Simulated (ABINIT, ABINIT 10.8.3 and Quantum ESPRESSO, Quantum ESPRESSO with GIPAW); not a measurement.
## What the valence ZORA terms do to the shieldings of KBr in space group Fm-3m

Wanted: shieldings of KBr in space group Fm-3m from two unrelated programs, to see how far they agree and what the ZORA terms of the valence add.

Program: ABINIT 10.8.3 and Quantum ESPRESSO with GIPAW. Level of theory: DFT, plane-wave PAW; levels as the steps name them. Results are calculated unless marked as measured.

**1. Set-up**

It takes space group Fm-3m (No. 225, cubic). The conventional cell has a = 6.600 Å, b = 6.600 Å, c = 6.600 Å, α = 90.00°, β = 90.00°, γ = 90.00°. Br has 6 K at 3.30 Å nearest. Nearest to K lie 6 Br at 3.30 Å. Farther neighbours and most contacts between anions are not listed.

**2. GIPAW: ground state**

The first road is linear response to a uniform field, which keeps the symmetry and yields every site at once.

A patched development version of Quantum ESPRESSO; PAW files made with ld1.x from the pslibrary 1.0.0 recipes.

Input file scf.in:

```
&control
  calculation = 'scf'
  prefix = 'x'
  outdir = './tmp/'
  pseudo_dir = './'
/
&system
  ibrav = 0
  nat = 2
  ntyp = 2
  ecutwfc = 65
  ecutrho = 390
  nbnd = 15
/
&electrons
  conv_thr = 1.0d-10
  mixing_beta = 0.7
  electron_maxstep = 100
/
ATOMIC_SPECIES
  Br 79.904 Br.pbe-dn-kjpaw_psl.1.0.0-gipaw.UPF
  K 39.098 K.pbe-spn-kjpaw_psl.1.0.0-gipaw.UPF
CELL_PARAMETERS angstrom
  0.00000000 3.30000000 3.30000000
  3.30000000 0.00000000 3.30000000
  3.30000000 3.30000000 0.00000000
ATOMIC_POSITIONS crystal
  Br 0.50000000 0.50000000 0.50000000
  K 0.00000000 0.00000000 0.00000000
K_POINTS automatic
  6 6 6 0 0 0
```

Launch:

```console
mpirun -np 8 pw.x -nk 8 -in scf.in > scf.out
```

Numbers of over 12 decimals in the logs are rounded to 6 here.

The program printed:

```text
[...]
as large as its charge; the limit is 4.5
     Functions over the limit replaced by smooth ones with the moment of the charge, as mend_augmentation asks: 1
     This moves results (see INPUT_PW). Waves and levels in the save fit builds from 8.0dev_s219 on
     using ibrav=0 with symmetry is DISCOURAGED, use correct ibrav instead

     bravais-lattice index     =            0
     lattice parameter (alat)  =       8.8192  a.u.
     unit-cell volume          =     485.0298 (a.u.)^3
     number of atoms/cell      =            2
     number of atomic types    =            2
     number of electrons       =        26.00
     number of Kohn-Sham states=           15
     kinetic-energy cutoff     =      65.0000  Ry
     charge density cutoff     =     390.0000  Ry
     scf convergence threshold =      1.0E-10
     mixing beta               =       0.7000
     number of iterations used =            8  plain     mixing
     Exchange-correlation= SLA-PW-PBX-PBC
                           (   1   4   3   4   0   0   0)
[...]
Br               17.00    79.90400     Br( 1.00)
     K                 9.00    39.09800     K ( 1.00)

     48 Sym. Ops., with inversion, found
[...]
number of k points=    16
[...]
Dense  grid:    62871 G-vectors     FFT dimensions: (  60,  60,  60)

     Smooth grid:    34333 G-vectors     FFT dimensions: (  45,  45,  45)

     Check: negative core charge=   -0.000001

     Initial potential from superposition of free atoms

     starting charge      25.9812, renormalised to      26.0000
     Starting wfcs are   17 randomized atomic wfcs

     Self-consistent Calculation

     iteration #  1     ecut=    65.00 Ry     beta= 0.70
     Davidson diagonalization with overlap
     ethr =  1.00E-02,  avg # of iterations =  5.4

     Threshold (ethr) on eigenvalues was too large:
     Diagonalizing with lowered threshold

     Davidson diagonalization with overlap
     ethr =  1.91E-04,  avg # of iterations =  3.7

     total energy              =    -564.13450575 Ry
     estimated scf accuracy    <       0.04307564 Ry

     iteration #  2     ecut=    65.00 Ry     beta= 0.70
     Davidson diagonalization with overlap
     ethr =  1.66E-04,  avg # of iterations =  2.9

     total energy              =    -564.14575307 Ry
     estimated scf accuracy    <       0.00897709 Ry

     iteration #  3     ecut=    65.00 Ry     beta= 0.70
[...]
total energy              =    -564.14801666 Ry
     estimated scf accuracy    <       0.00022500 Ry

[...]
total energy              =    -564.14807813 Ry
[...]
iteration #  8     ecut=    65.00 Ry     beta= 0.70
     Davidson diagonalization with overlap
     ethr =  2.69E-12,  avg # of iterations =  3.2

     total energy              =    -564.14807813 Ry
     estimated scf accuracy    <          3.5E-10 Ry

     iteration #  9     ecut=    65.00 Ry     beta= 0.70
     Davidson diagonalization with overlap
     ethr =  1.35E-12,  avg # of iterations =  2.0

     The highest empty levels of an scf can be off by 1 eV or more

     End of self-consistent calculation
     [one-electron energies left out]

     highest occupied, lowest unoccupied level (ev):     1.6525    6.0877

!    total energy              =    -564.14807813 Ry
     total all-electron energy =     -6417.446708 Ry
     estimated scf accuracy    <          3.9E-12 Ry

     The total energy is the sum of the following terms:
     one-electron contribution =    -314.15940362 Ry
     hartree contribution      =     153.81470295 Ry
     xc contribution           =     -41.88173860 Ry
     ewald contribution        =    -162.75063449 Ry
     one-center paw contrib.   =    -199.17100437 Ry

     convergence has been achieved in   9 iterations
[...]
JOB DONE.
```

Run time: 12 s. Hardware: 8 MPI ranks of Arm Neoverse N1, shared host; peak memory 0.87 GiB; 97 s of CPU time.

**3. GIPAW: response**

Input file nmr.in:

```
&inputgipaw
  job = 'nmr'
  prefix = 'x'
  tmp_dir = './tmp/'
  restart_mode = 'from_scratch'
  verbosity = 'low'
  q_gipaw = 0.01
  spline_ps = .true.
  conv_threshold = 1.0d-11
  use_nmr_macroscopic_shape = .false.
  pawproj(1) = .true.
  pawproj(2) = .true.
/
```

Launch:

```console
mpirun -np 8 gipaw.x -in nmr.in > nmr.out
```

The program printed:

```text
[banner, memory and clock lines left out]
[a note of our patched build left out]

     Parallelizing q-star over 1 images

     IMPORTANT: XC functional enforced from input :
     Exchange-correlation= PBE
                           (   1   4   3   4   0   0   0)
     Any further DFT definition will be discarded
     Please, verify this is what you really want

     In Br.pbe-dn-kjpaw_psl.1.0.0-gipaw.UPF the largest augmentation function (projectors 1 and 2, L = 0) is 11.1 times
     as large as its charge; the limit is 4.5
     Functions over the limit replaced by smooth ones with the moment of the charge, as in the saved run: 1

     Check: negative core charge=   -0.000001
[...]
projs nearly linearly dependent: l=0  n1,n2= 1, 2  s=  0.99585241
[...]
alpha_pv=    116.2886 eV

     spline_ps is .false., expect some extrapolation errors

     q-space interpolation up to    78.00 Rydberg

     GIPAW job: nmr
     NMR macroscopic correction: no
[...]
Computing the magnetic susceptibility     isolve=0    ethr=  0.1000E-10
     Starting from scratch
     k-point #    1 of    16      pool #  1    cpu time:       1.0
[...]
End of magnetic susceptibility calculation

     f-sum rule (1st term):
           -19.0726         -0.0000         -0.0000
            -0.0000        -19.0726          0.0000
             0.0000          0.0000        -19.0726

     f-sum rule (2nd term):
            -0.1311         -0.0000         -0.0000
             0.0000         -0.1311         -0.0000
            -0.0000         -0.0000         -0.1311

     f-sum rule (should be   -19.2034):
           -19.2036         -0.0000         -0.0000
            -0.0000        -19.2036          0.0000
             0.0000          0.0000        -19.2036

[... susceptibilities left out ...]
     Contributions to the NMR chemical shifts: -------------------------------

     Macroscopic shape contribution in ppm:                    0.00
             0.0000          0.0000          0.0000
             0.0000          0.0000          0.0000
             0.0000          0.0000          0.0000

     Core contribution in ppm:

     Atom  1  Br  pos: (  0.707107  0.707107  0.707107)  core sigma:        2721.38
     Atom  2  K   pos: (  0.000000  0.000000  0.000000)  core sigma:        1193.41

     Bare contribution in ppm:

     Atom  1  Br  pos: (  0.707107  0.707107  0.707107)  bare sigma:         105.43
[...]
Atom  2  K   pos: (  0.000000  0.000000  0.000000)  bare sigma:         115.34
[...]
Diamagnetic contribution in ppm:

     Atom  1  Br  pos: (  0.707107  0.707107  0.707107)  dia sigma:         341.12
[...]
Atom  2  K   pos: (  0.000000  0.000000  0.000000)  dia sigma:          -4.10
[...]
Paramagnetic contribution in ppm:

     Atom  1  Br  pos: (  0.707107  0.707107  0.707107)  para sigma:          18.25
[...]
Atom  2  K   pos: (  0.000000  0.000000  0.000000)  para sigma:        -270.96
[...]
Paramagnetic US occ-occ contribution in ppm:

     Atom  1  Br  pos: (  0.707107  0.707107  0.707107)  para_oo sigma:           0.68
[...]
Atom  2  K   pos: (  0.000000  0.000000  0.000000)  para_oo sigma:          -0.35
[...]
Paramagnetic US L_R Q_R contribution in ppm:

     Atom  1  Br  pos: (  0.707107  0.707107  0.707107)  para_lq sigma:        -542.25
[...]
Atom  2  K   pos: (  0.000000  0.000000  0.000000)  para_lq sigma:         113.96
[...]
Total NMR chemical shifts in ppm: ---------------------------------------
     (adopting the Simpson convention for anisotropy and asymmetry)-----------

     Atom  1  Br  pos: (  0.707107  0.707107  0.707107)  Total sigma:        2644.61
[...]
Br      1    anisotropy:     -0.00    eta:    0.0000
[...]
Atom  2  K   pos: (  0.000000  0.000000  0.000000)  Total sigma:        1147.31
[...]
K       2    anisotropy:      0.00    eta:    0.0000
[...]
```

It took 1.9 min on 8 MPI ranks; peak memory 0.69 GiB.

**4. Converse method: dipole on Br1; PBE, zora 0, 19 Ha, 4×4×4 (4 shifts)**

A nuclear dipole of one atomic unit is put on one atom. The ground state with the dipole is followed by the k-derivatives of the wave functions, and the induced orbital moment, with its sign turned, is the shielding tensor applied to the dipole's direction; the site's symmetry gives the rest. The dipole breaks time reversal, so the whole zone is sampled. JTH 2.0 datasets hold the cores' Lamb term.

Input file run.abi:

```
ndtset 2
acell 3*1.0 Angstrom
rprim
  0.00000000 3.30000000 3.30000000
  3.30000000 0.00000000 3.30000000
  3.30000000 3.30000000 0.00000000
natom 2
ntypat 2
znucl 35 19
typat 1 2
xred
  0.50000000 0.50000000 0.50000000
  0.00000000 0.00000000 0.00000000
pseudos "Br_PBE_JTH.xml, K_PBE_JTH.xml"
ecut 19
pawecutdg 38
pawovlp -1
kptopt 3
ngkpt 4 4 4
nshiftk 4
shiftk 0.5 0.5 0.5  0.5 0 0  0 0.5 0  0 0 0.5
nband 8
occopt 1
nsym 1
symmorphi 0
istwfk *1
chkprim 0
chksymbreak 0
chksymtnons 0
optforces 0
optstress 0
pawcpxocc 2
usexcnhat 0
paral_atom 0
paral_kgb 0
prtden 0
prteig 0
prtebands 0
prtgsr 0
natnd 1
iatnd 1
atndlist 1 0 0
tolvrs1 1d-11
nstep1 50
rfddk2 1
rfdir2 1 1 1
iscf2 -3
getwfk2 -1
orbmag2 2
tolwfr2 1d-18
nstep2 30
prtwf2 0
```

Launch:

```console
abinit run.abi > log
```

The program printed:

```text
DATASET    1 : space group P1 (#  1); Bravais aP (primitive triclinic)
[...]
Values of the parameters that define the memory need for DATASET  1.
     intxc =       0    ionmov =       0      iscf =      17    lmnmax =      13
     lnmax =       5     mgfft =      36  mpssoang =       3    mqgrid =    3001
     natom =       2  nloc_mem =       2    nspden =       1   nspinor =       1
    nsppol =       1      nsym =       1    n1xccc =       1    ntypat =       2
    occopt =       1   xclevel =       2
       mpw =        1934          nfft =       46656          nkpt =         256
 PAW method is used; the additional fine FFT grid is defined by:
   mgfftf=        50    nfftf =    125000
[...]
DATASET    2 : space group P1 (#  1); Bravais aP (primitive triclinic)
[...]
Values of the parameters that define the memory need for DATASET  2 (RF).
     intxc =       0      iscf =      -3    lmnmax =      13     lnmax =       5
     mgfft =      36  mpssoang =       3    mqgrid =    3001     natom =       2
  nloc_mem =       2    nspden =       1   nspinor =       1    nsppol =       1
      nsym =       1    n1xccc =       1    ntypat =       2    occopt =       1
   xclevel =       2
      nfft =       46656          nkpt =         256
[...]
acell      1.8897261259E+00  1.8897261259E+00  1.8897261259E+00 Bohr
              amu      7.99040000E+01  3.90983000E+01
         atndlist      1.0000000000E+00  0.0000000000E+00  0.0000000000E+00
[...]
ecut      1.90000000E+01 Hartree
           getwfk1          0
           getwfk2         -1
            iatnd        1    0
             iscf1         17
             iscf2         -3
              ixc     -101130
           jdtset        1    2
     [kpt list left out]
           kptopt           3
         kptrlatt        4   -4    4     -4    4    4     -4   -4    4
[...]
natnd           1
            natom           2
            nband           8
           ndtset           2
            ngfft          36      36      36
          ngfftdg          50      50      50
             nkpt         256
            nstep1         50
            nstep2         30
             nsym           1
           ntypat           2
        nucdipmom      1.0000000000E+00  0.0000000000E+00  0.0000000000E+00
[...]
occ      2.000000  2.000000  2.000000  2.000000  2.000000  2.000000
[...]
optforces           0
        optstress           0
           orbmag1          0
           orbmag2          2
        pawcpxocc           2
        pawecutdg      3.80000000E+01 Hartree
          pawovlp     -1.0000000000E+00
[...]
rfddk1          0
            rfddk2          1
            rprim      0.0000000000E+00  3.3000000000E+00  3.3000000000E+00
[...]
shiftk      5.00000000E-01  5.00000000E-01  5.00000000E-01
          spgroup           1
        symmorphi           0
           tolvrs1     1.00000000E-11
           tolvrs2     0.00000000E+00
           tolwfr1     0.00000000E+00
           tolwfr2     1.00000000E-18
            typat      1  2
        usexcnhat           0
           useylm           1
     [wtk list left out]
[...]
xred      5.0000000000E-01  5.0000000000E-01  5.0000000000E-01
[...]
znucl       35.00000   19.00000
[...]
dimensions: {natom: 2, nkpt: 256, mband: 8, nsppol: 1, nspinor: 1, nspden: 1, mpw: 1934, }
cutoff_energies: {ecut:  19.0, pawecutdg:  38.0, }
electrons: {nelect:   1.60000000E+01, charge:   0.00000000E+00, occopt:   1.00000000E+00, tsmear:   1.00000000E-02, }
[...]
Unit cell volume ucvol=  4.8502979E+02 bohr^3
[...]
Coarse grid specifications (used for wave-functions):
[...]
Fine grid specifications (used for densities):
[...]
6.84131910E+02                                ecore*ucvol(ha*bohr**3)
[...]
solver: {iscf: 17, nstep: 50, nline: 4, wfoptalg: 10, }
tolerances: {tolvrs: 1.00E-11, }
[...]
ETOT  1  -42.189843861042    -4.219E+01 1.136E-01 1.322E+00
 ETOT  2  -42.250234443558    -6.039E-02 2.629E-04 4.295E-01
 ETOT  3  -42.249565270836     6.692E-04 2.602E-06 1.349E-01
 ETOT  4  -42.249800352353    -2.351E-04 1.068E-05 1.194E-02
 ETOT  5  -42.249965046167    -1.647E-04 4.321E-06 5.097E-04
 ETOT  6  -42.249982552716    -1.751E-05 6.897E-08 2.753E-04
 ETOT  7  -42.249984659695    -2.107E-06 3.013E-09 8.849E-06
 ETOT  8  -42.249984709807    -5.011E-08 3.738E-10 7.160E-07
 ETOT  9  -42.249984761702    -5.189E-08 2.800E-10 4.601E-08
 ETOT 10  -42.249984763551    -1.849E-09 4.278E-12 1.115E-08
 ETOT 11  -42.249984763764    -2.127E-10 5.547E-13 7.094E-09
 ETOT 12  -42.249984763792    -2.794E-11 5.775E-13 1.590E-10
 ETOT 13  -42.249984763794    -2.103E-12 2.934E-14 1.332E-11
 ETOT 14  -42.249984763794    -7.105E-14 4.826E-16 7.724E-13

 At SCF step   14       nres2   =  7.72E-13 < tolvrs=  1.00E-11 =>converged.
[...]
comment   : Summary of ground state results
[...]
f-sum rule ratio=    1.0198060966E+00
 Expectation of eigenvalue derivatives (hartree) for nkpt= 256  k points:
  (in case of degenerate eigenvalues, averaged derivative)
 [levels by k-point left out]

 Nine components of 2nd-order total energy (hartree) are
 1,2,3: 0th-order hamiltonian combined with 1st-order wavefunctions
     kin0=   2.22387083E+01 eigvalue=   3.72515201E+00  local=  -1.75078018E+01  nclr dpl0=  -1.45641262E-07
 4,5,6: 1st-order hamiltonian combined with 1st and 0th-order wfs
     kin1=  -2.48463711E+01  Hartree=   0.00000000E+00     xc=   0.00000000E+00  nclr dpl1=   1.62478780E-10
 7,8,9: eventually, occupation + non-local contributions
    edocc=   0.00000000E+00     enl0=   2.85561850E+00   enl1=   2.03666931E+00
 10: eventually, PAW "on-site" Hxc contribution: epaw1=   0.00000000E+00
 1-10 gives the relaxation energy (to be shifted if some occ is /=2.0)
   erelax=  -1.14980250E+01
 11 Contribution from 1st-order change of wavefunctions overlap
 eovl1 =  -9.31740454E-02
  No Ewald or frozen-wf contrib.: the relaxation energy is the total one
 2DEtotal=   -0.1149802495E+02 Ha. Also 2DEtotal=   -0.312877198100E+03 eV
    (  non-var. 2DEtotal :   -1.1498024954E+01 Ha)
[...]
symkpt : not enough symmetry to change the number of k points.

 Initialisation of the first-order wave-functions :
  ireadwf=   0
[...]
solver: {iscf: -3, nstep: 30, nline: 4, wfoptalg: 10, }
tolerances: {tolwfr: 1.00E-18, }
[...]
At SCF step   11   max residual=  9.99E-19 < tolwfr=  1.00E-18 =>converged.
[...]
----iterations are completed or convergence reached----
[...]
f-sum rule ratio=    1.0198060957E+00
 Expectation of eigenvalue derivatives (hartree) for nkpt= 256  k points:
  (in case of degenerate eigenvalues, averaged derivative)
 [levels by k-point left out]

 Nine components of 2nd-order total energy (hartree) are
 1,2,3: 0th-order hamiltonian combined with 1st-order wavefunctions
     kin0=   2.22387083E+01 eigvalue=   3.72515200E+00  local=  -1.75078018E+01  nclr dpl0=  -1.45641263E-07
 4,5,6: 1st-order hamiltonian combined with 1st and 0th-order wfs
     kin1=  -2.48463711E+01  Hartree=   0.00000000E+00     xc=   0.00000000E+00  nclr dpl1=   1.62473846E-10
 7,8,9: eventually, occupation + non-local contributions
    edocc=   0.00000000E+00     enl0=   2.85561849E+00   enl1=   2.03666931E+00
 10: eventually, PAW "on-site" Hxc contribution: epaw1=   0.00000000E+00
 1-10 gives the relaxation energy (to be shifted if some occ is /=2.0)
   erelax=  -1.14980249E+01
 11 Contribution from 1st-order change of wavefunctions overlap
 eovl1 =  -9.31740454E-02
  No Ewald or frozen-wf contrib.: the relaxation energy is the total one
 2DEtotal=   -0.1149802495E+02 Ha. Also 2DEtotal=   -0.312877197864E+03 eV
    (  non-var. 2DEtotal :   -1.1498024945E+01 Ha)
[...]
symkpt : not enough symmetry to change the number of k points.

 Initialisation of the first-order wave-functions :
  ireadwf=   0
[...]
solver: {iscf: -3, nstep: 30, nline: 4, wfoptalg: 10, }
tolerances: {tolwfr: 1.00E-18, }
[...]
ETOT  2  -11.497814155084     -2.946E-02 3.078E-04 0.000E+00
 ETOT  3  -11.498022875328     -2.087E-04 1.924E-06 0.000E+00
 ETOT  4  -11.498024906148     -2.031E-06 3.699E-08 0.000E+00
 ETOT  5  -11.498024930495     -2.435E-08 3.669E-10 0.000E+00
 ETOT  6  -11.498024930852     -3.564E-10 1.184E-11 0.000E+00
 ETOT  7  -11.498024930858     -6.452E-12 2.873E-13 0.000E+00
 ETOT  8  -11.498024930858     -2.487E-14 9.294E-15 0.000E+00
 ETOT  9  -11.498024930858     -5.329E-15 2.351E-16 0.000E+00
 ETOT 10  -11.498024930858     -4.619E-14 9.927E-18 0.000E+00
 ETOT 11  -11.498024930858      1.954E-14 9.995E-19 0.000E+00

 At SCF step   11   max residual=  9.99E-19 < tolwfr=  1.00E-18 =>converged.
[...]
----iterations are completed or convergence reached----
[...]
f-sum rule ratio=    1.0198060944E+00
 Expectation of eigenvalue derivatives (hartree) for nkpt= 256  k points:
  (in case of degenerate eigenvalues, averaged derivative)
 [levels by k-point left out]

 Nine components of 2nd-order total energy (hartree) are
 1,2,3: 0th-order hamiltonian combined with 1st-order wavefunctions
     kin0=   2.22387083E+01 eigvalue=   3.72515200E+00  local=  -1.75078018E+01  nclr dpl0=  -1.45641263E-07
 4,5,6: 1st-order hamiltonian combined with 1st and 0th-order wfs
     kin1=  -2.48463711E+01  Hartree=   0.00000000E+00     xc=   0.00000000E+00  nclr dpl1=   1.62475409E-10
 7,8,9: eventually, occupation + non-local contributions
    edocc=   0.00000000E+00     enl0=   2.85561848E+00   enl1=   2.03666930E+00
 10: eventually, PAW "on-site" Hxc contribution: epaw1=   0.00000000E+00
 1-10 gives the relaxation energy (to be shifted if some occ is /=2.0)
   erelax=  -1.14980249E+01
 11 Contribution from 1st-order change of wavefunctions overlap
 eovl1 =  -9.31740455E-02
  No Ewald or frozen-wf contrib.: the relaxation energy is the total one
 2DEtotal=   -0.1149802493E+02 Ha. Also 2DEtotal=   -0.312877197460E+03 eV
    (  non-var. 2DEtotal :   -1.1498024930E+01 Ha)
[...]
Orbital magnetic moment computed with DFPT derivative wavefunctions

 Orbital magnetic moment, Cartesian directions :
 -2.64928408E-03 -2.91594737E-11 -1.56232522E-10

 Chern vector, Cartesian directions :
 -3.74254046E-08  4.87928841E-12  9.06300062E-13

 Orbital magnetic moment, term-by-term breakdown :
     rho(1) CC :  -4.71788385E-04 -3.84405409E-10 -2.85738340E-10
    rho(1) VV1 :  -1.09457534E-04 -2.58564351E-12 -1.50131684E-11
    rho(1) VV2 :   1.54689275E-06 -3.78124637E-13 -4.91276546E-13
     rho(0) NL :   1.48560861E-03  9.12798016E-11  9.43880069E-11
   <L_R> terms :  -4.59785237E-04  2.66932234E-10  5.06230302E-11
 <A0.An> terms :   8.00255843E-06 -2.33235830E-15 -7.74500044E-16
    Lamb terms :  -3.10341098E-03  0.00000000E+00  0.00000000E+00
 Chern vector, term-by-term breakdown :
  Ch CC :  -4.04311806E-07  4.90610843E-12  8.36245406E-13
 Ch vv1 :   3.66886401E-07 -2.68200166E-14  7.00546559E-14
 Ch vv2 :  -2.64697796E-23  7.81873175E-23 -7.42593953E-23
[...]
---- first-order wavefunction calculations are completed ----

 respfn : d/dk was computed, but no 2DTE, so no DDB output.

== END DATASET(S) ==

[key lines of the parts left out:]
Total energy DC (eV): -8.73138930474108E+04
```

Along the dipole the shielding is 2649.3 ppm. The Chern vector, which should vanish, has length 3.7e-08.

(Part 1 of 2 ends here.)

[Banner, clock, file and dataset-listing lines were taken out of the logs.]

[Logs are printed without paths, hosts, clocks, repeated set-up lines and the standing remarks that a program may print on its own settings, such as how far it seeks lower states.]

[Hosts, paths, dates, database ids (printed as entryN), source tags and the programs' standing remarks are cut or masked in the printed files.]

[This study's Quantum ESPRESSO runs used a patched development version (8.0dev).]
